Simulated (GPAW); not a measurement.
Two runs on TlBr (Pm-3m).

The structure is cubic, space group Pm-3m (No. 221). Conventional cell: a = 3.980 Å, b = 3.980 Å, c = 3.980 Å, α = 90.00°, β = 90.00°, γ = 90.00°. Tl has 8 Br at 3.45 Å nearest. Nearest to Br lie 8 Tl at 3.45 Å. Farther neighbours and most contacts between anions are not listed.

```
Tl Br
1.0
     3.98000    0.00000    0.00000
     0.00000    3.98000    0.00000
     0.00000    0.00000    3.98000
Tl Br
1 1
Direct
  0.00000 0.00000 0.00000
  0.50000 0.50000 0.50000
```

The cell and positions come from the Crystallography Open Database and are kept as given unless a step says otherwise. Spin-orbit coupling is left out unless a run names it.

The first (GPAW, one-shot HSE06 on PBE, PAW, 4×4×4 mesh, static) moved the gap on the mesh from 1.81 eV to 2.44 eV.

**Question.** What gap does the second give (GPAW, one-shot Hartree-Fock on PBE, PAW, 4×4×4 mesh, static)?

7.38 eV, that is +4.94 eV from the first. Without screening, exchange opens the gap far too much.

The 4×4×4 mesh is coarse for this cell, which bears on the long-range parts of exchange and screening.

Measured cost of this study's runs, whether or not they are used above (GPAW, TlBr, 2 atoms, cutoff 450 eV), all on 4 MPI ranks of Arm Neoverse V2, shared host:

| run | level | k-mesh | wall time |
| --- | --- | --- | --- |
| SCF | PBE | 6×6×6 | 3.9 s |
| hybrid levels | HSE06 on PBE | 4×4×4 | 2.9 s |
| hybrid levels | Hartree-Fock on PBE | 4×4×4 | 2.9 s |

Each time is that of one step. Some steps read the files of earlier runs, which need not all be listed here.

[Paths, hosts, dates, memory and timing lines, banners, echoed tables and standing remarks are left out of the program output.]

[Logs are printed without paths, hosts, clocks, repeated set-up lines and the standing remarks that a program may print on its own settings, such as how far it seeks lower states.]

[Runs of the session that timed out or met a known fault of the program may be left out.]

[Hosts, paths, dates, database ids (printed as entryN), source tags and the programs' standing remarks are cut or masked in the printed files.]
